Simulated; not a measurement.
# Cost against accuracy in the optics of CdF2

How far do the settings move the optical read-outs of CdF2?

Calculated with an electronic-structure code; DFT, PBE, plane-wave PAW, default files, scalar-relativistic, independent-particle optical response without local fields.

## 1. Set-up

It takes space group Fm-3m (No. 225, cubic). Conventional cell: a = 5.388 Å, b = 5.388 Å, c = 5.388 Å, α = 90.00°, β = 90.00°, γ = 90.00°. Nearest to Cd lie 8 F at 2.33 Å. Nearest to F lie 4 Cd at 2.33 Å. Farther neighbours and most contacts between anions are not listed.

## 2. Spectrum

With the density converged, the vertical transitions are summed over the zone.

File input.yaml:

```yaml
crystal:
  lattice:
    - [0.0, 2.694, 2.694]
    - [2.694, 0.0, 2.694]
    - [2.694, 2.694, 0.0]
  atoms:
    - { symbol: Cd, position: [0.0, 0.0, 0.0] }
    - { symbol: F, position: [0.75, 0.75, 0.75] }
    - { symbol: F, position: [0.25, 0.25, 0.25] }
kpoints:
  mp_grid: { grid: [7, 7, 7] }
scf:
  occupations: { method: fixed }
hamiltonian:
  xc: pbe
  pseudopotentials: { kind: paw }
output:
  optics:
    e_range: [0, 20]
    de: 0.05
    sigma: 0.15
    nscf_kmesh: { grid: [8, 8, 8] }
    bands: { spectra_wanted_up_to: 20 }
```

Launch:

```
dft run input.yaml --threads 4 --pin off --max-ram 8192MiB --backend cpu --events-out ev --progress --plain --runs-dir out
```

Numbers of over 12 decimals in the logs are rounded to 6 here.

Output:

```text
[...]
Crystal: 3 atoms, lattice volume = 39.104 Å³
Basis set: ecut = 420 eV, 749 PW (Γ)
Bands: 21, of which v1, the nominal top of the filled ones, is band 17 counted from 1 (16 counted from 0)
[...]
Space group: Fm-3m (ITA 225), of the structure as read, at distance tolerance 3.4e-5 Å
k-points: 20 of 343
[...]
preconditioner: auto → none  [insulator: Δε(μ)=3.159 eV  Ē_g=16.577 eV  n_scr=14 (ndim 8)  ℏωp=30.3 eV  f_vac=0.125  ε∞_Penn≈4.3]
[...]
SCF 1 converged in 8 iterations: F = -9872.135558 eV  dr2 = 1.68e-12
[...]
SCF converged after 8 iterations
Free energy (F): -9872.135558 eV
[...]
Fermi energy:    6.384815 eV
[...]
(head of the table of spectra)
# eps_inf(xx yy zz) = 2.945628 2.945628 2.945628
# eps_inf_bands = all
# eps_inf_summed_bands(xx yy zz) = 2.787045 2.787045 2.787045
# eps_inf_completed(xx yy zz) = 2.945628 2.945628 2.945628
# k_sum = mesh_cells
# eps2_relative_error = 0.0009
# eps_inf_relative_error = 0.0041
# f_sum_n_eff(xx yy zz) = 14.661253 14.661253 14.661253 of n_electrons = 34.000000
# f_sum_n_eff_momentum_only(xx yy zz) = 9.575014 9.575014 9.575014
# n_bands = 36
# n_bands_set_by = photon_energy
# valid_up_to_ev = 32.321609
# evaluated_top_ev = 137.350000
# all_electron_strengths = true
# band_completion = completed
# lanczos_steps = 7
# wanted_up_to_ev = 20.000000
# change_inside_cells = 0.0008 (estimated)
```

Run time: 3.1 s. Hardware: 4 threads of Intel Xeon 6975P-C (Granite Rapids), shared host; peak memory 0.7 GiB; 11 s of CPU time.

Read-outs, printed or worked out from the files:

- electronic dielectric constant ε∞, mean over x, y and z (by symmetry where fewer were run): 2.946
- absorption onset, first axis (α over 10⁴ cm⁻¹, or the direct gap if that lies higher): 3.844 eV
- main peak of Im epsilon, first axis: 10.29 eV
- centre of weight of the strongest loss peak in the window: 16.64 eV
- photocurrent from vertical transitions in a film 500 nm thick on a perfect mirror (two passes), AM1.5G, no front reflection, all carriers collected: 0.1254 mA/cm²
- least direct gap on the mesh: 3.598 eV
- bands summed: 36
- spectra valid up to: 32.32 eV
- program's estimate of the k-sum error in Im epsilon: 0.09 %
- electrons in the f-sum: 14.66

The Im ε, any direction has structure finer than the step of the table below, so its rows give means over 0.5 eV, whole bins alone (the curve runs from 0 to 20 eV). Peaks (eV: height): 10.30: 3.16, 12.40: 2.82, 13.75: 2.89, 17.65: 1.44.

The Im ε, any direction by photon energy; means over each step:

photon energy (eV), Im ε, any direction and a bar:
```
      3.0       0.00 
      3.5       0.01 
      4.0       0.27 ###
      4.5       0.86 #########
      5.0       1.11 ############
      5.5       1.23 ##############
      6.0       1.29 ##############
      6.5       1.32 ###############
      7.0       1.33 ###############
      7.5       1.33 ###############
      8.0       1.17 #############
      8.5       1.01 ###########
      9.0       1.36 ###############
      9.5       1.23 ##############
     10.0       2.35 ##########################
     10.5       2.71 ##############################
     11.0       1.27 ##############
     11.5       0.97 ###########
     12.0       1.65 ##################
     12.5       2.32 ##########################
     13.0       1.63 ##################
     13.5       2.46 ###########################
     14.0       2.71 ##############################
     14.5       2.51 ############################
     15.0       1.82 ####################
     15.5       1.19 #############
     16.0       1.12 ############
     16.5       1.02 ###########
     17.0       0.72 ########
     17.5       1.30 ##############
     18.0       1.12 ############
     18.5       0.94 ##########
     19.0       0.81 #########
     19.5       0.61 #######
```

## 3. Spin-orbit coupling

Spin-orbit coupling splits p, d and f bands, most on heavy atoms, and doubles the states to solve for.

This step: DFT, PBE, plane-wave PAW, default files, with spin-orbit coupling, independent-particle optical response without local fields.

input.yaml, as its differences from that of step 2:

```diff
@@ -15,3 +15,6 @@
   xc: pbe
-  pseudopotentials: { kind: paw }
+  pseudopotentials: { kind: paw_fr }
+magnetization:
+  noncollinear: true
+  spin_orbit: true
 output:
```

Output:

```text
[...]
Crystal: 3 atoms, lattice volume = 39.104 Å³
Basis set: ecut = 420 eV, 749 PW (Γ)
Bands: 42, of which v1, the nominal top of the filled ones, is band 34 counted from 1 (33 counted from 0)
[...]
k-points: 20 of 343
[...]
SCF 1 converged in 9 iterations: F = -9874.821314 eV  dr2 = 3.59e-12
[...]
SCF converged after 9 iterations
Magnetization: |M| = 0.0000 μB,  M = (+0.0000, +0.0000, +0.0000) μB
[...]
Free energy (F): -9874.821314 eV
[...]
Fermi energy:    6.390646 eV
[...]
(head of the table of spectra)
# eps_inf(xx yy zz) = 2.948569 2.948569 2.948569
# eps_inf_bands = all
# eps_inf_summed_bands(xx yy zz) = 2.781889 2.781889 2.781889
# eps_inf_completed(xx yy zz) = 2.948569 2.948569 2.948569
# k_sum = mesh_cells
# eps2_relative_error = 0.0009
# eps_inf_relative_error = 0.0042
# f_sum_n_eff(xx yy zz) = 14.348342 14.348342 14.348342 of n_electrons = 34.000000
# f_sum_n_eff_momentum_only(xx yy zz) = 9.427721 9.427721 9.427721
# n_bands = 71
# n_bands_set_by = photon_energy
# valid_up_to_ev = 32.285923
# evaluated_top_ev = 137.250000
# all_electron_strengths = true
# band_completion = completed
# lanczos_steps = 7
# wanted_up_to_ev = 20.000000
# change_inside_cells = 0.0009 (estimated)
```

Wall time 16 s (4 threads); peak memory 1.2 GiB.

This step gave:

```
electronic dielectric constant ε∞, mean over x, y and z (by symmetry where fewer were run)                                                          : 2.949
absorption onset, first axis (α over 10⁴ cm⁻¹, or the direct gap if that lies higher)                                                               : 3.840 eV
main peak of Im epsilon, first axis                                                                                                                 : 10.27 eV
centre of weight of the strongest loss peak in the window                                                                                           : 16.58 eV
photocurrent from vertical transitions in a film 500 nm thick on a perfect mirror (two passes), AM1.5G, no front reflection, all carriers collected : 0.1403 mA/cm²
least direct gap on the mesh                                                                                                                        : 3.513 eV
bands summed                                                                                                                                        : 71
spectra valid up to                                                                                                                                 : 32.29 eV
electrons in the f-sum                                                                                                                              : 14.35
```

The Im ε has structure finer than the step of the table below, so its rows give means over 0.5 eV, whole bins alone (the curve runs from 0 to 20 eV). Peaks (eV: height): base run 10.30: 3.16, 12.40: 2.82, 13.75: 2.89, 17.65: 1.44; spin-orbit coupling 10.25: 3.14, 12.40: 2.75, 13.75: 2.76, 17.50: 1.39.

The runs together. The Im ε by photon energy; means over each step:

```tsv
photon energy (eV)	base run	spin-orbit coupling
3.0	0	0
3.5	0.0116	0.0131
4.0	0.268	0.270
4.5	0.856	0.855
5.0	1.11	1.11
5.5	1.23	1.23
6.0	1.29	1.29
6.5	1.32	1.32
7.0	1.33	1.33
7.5	1.33	1.33
8.0	1.17	1.17
8.5	1.01	1.01
9.0	1.36	1.35
9.5	1.23	1.26
10.0	2.35	2.41
10.5	2.71	2.67
11.0	1.27	1.26
11.5	0.967	0.988
12.0	1.65	1.71
12.5	2.32	2.26
13.0	1.63	1.66
13.5	2.46	2.52
14.0	2.71	2.60
14.5	2.51	2.51
15.0	1.82	1.80
15.5	1.19	1.20
16.0	1.12	1.14
16.5	1.02	1.03
17.0	0.717	0.753
17.5	1.30	1.30
18.0	1.12	1.03
18.5	0.936	0.900
19.0	0.808	0.817
19.5	0.614	0.648
```

ε∞ stays at 2.95, the least direct gap goes from 3.60 to 3.51 eV, the onset stays at 3.84 eV and the main peak stays at 10.3 eV, at 5.2 times the base run's time.

## 4. Outcome

```json
{
 "electronic dielectric constant ε∞, mean over x, y and z (by symmetry where fewer were run) (independent particles)": "2.95",
 "absorption onset, first axis (α over 10⁴ cm⁻¹, or the direct gap if that lies higher)": "3.84 eV",
 "main peak of Im epsilon, first axis": "10.3 eV",
 "centre of weight of the strongest loss peak in the window, first axis": "16.6 eV",
 "photocurrent from vertical transitions in a film 500 nm thick on a perfect mirror (two passes), AM1.5G, no front reflection, all carriers collected": "0.125 mA/cm²"
}
```

ε∞ changes by under 1 % in “spin-orbit coupling”. The absorption coefficient passes 10⁴ cm⁻¹ at 3.84 eV, in the ultraviolet, so the visible is passed. Excitons and phonon-assisted transitions are missing, and so are local fields; PBE gaps are as a rule too small, which pulls the onset down and ε∞ up. In the base run ε includes the program's bounded estimate of what the bands above those summed add.

[Logs are printed without paths, hosts, clocks, repeated set-up lines and the standing remarks that a program may print on its own settings, such as how far it seeks lower states.]

[Hosts, paths, dates, database ids (printed as entryN), source tags and the programs' standing remarks are cut or masked in the printed files.]
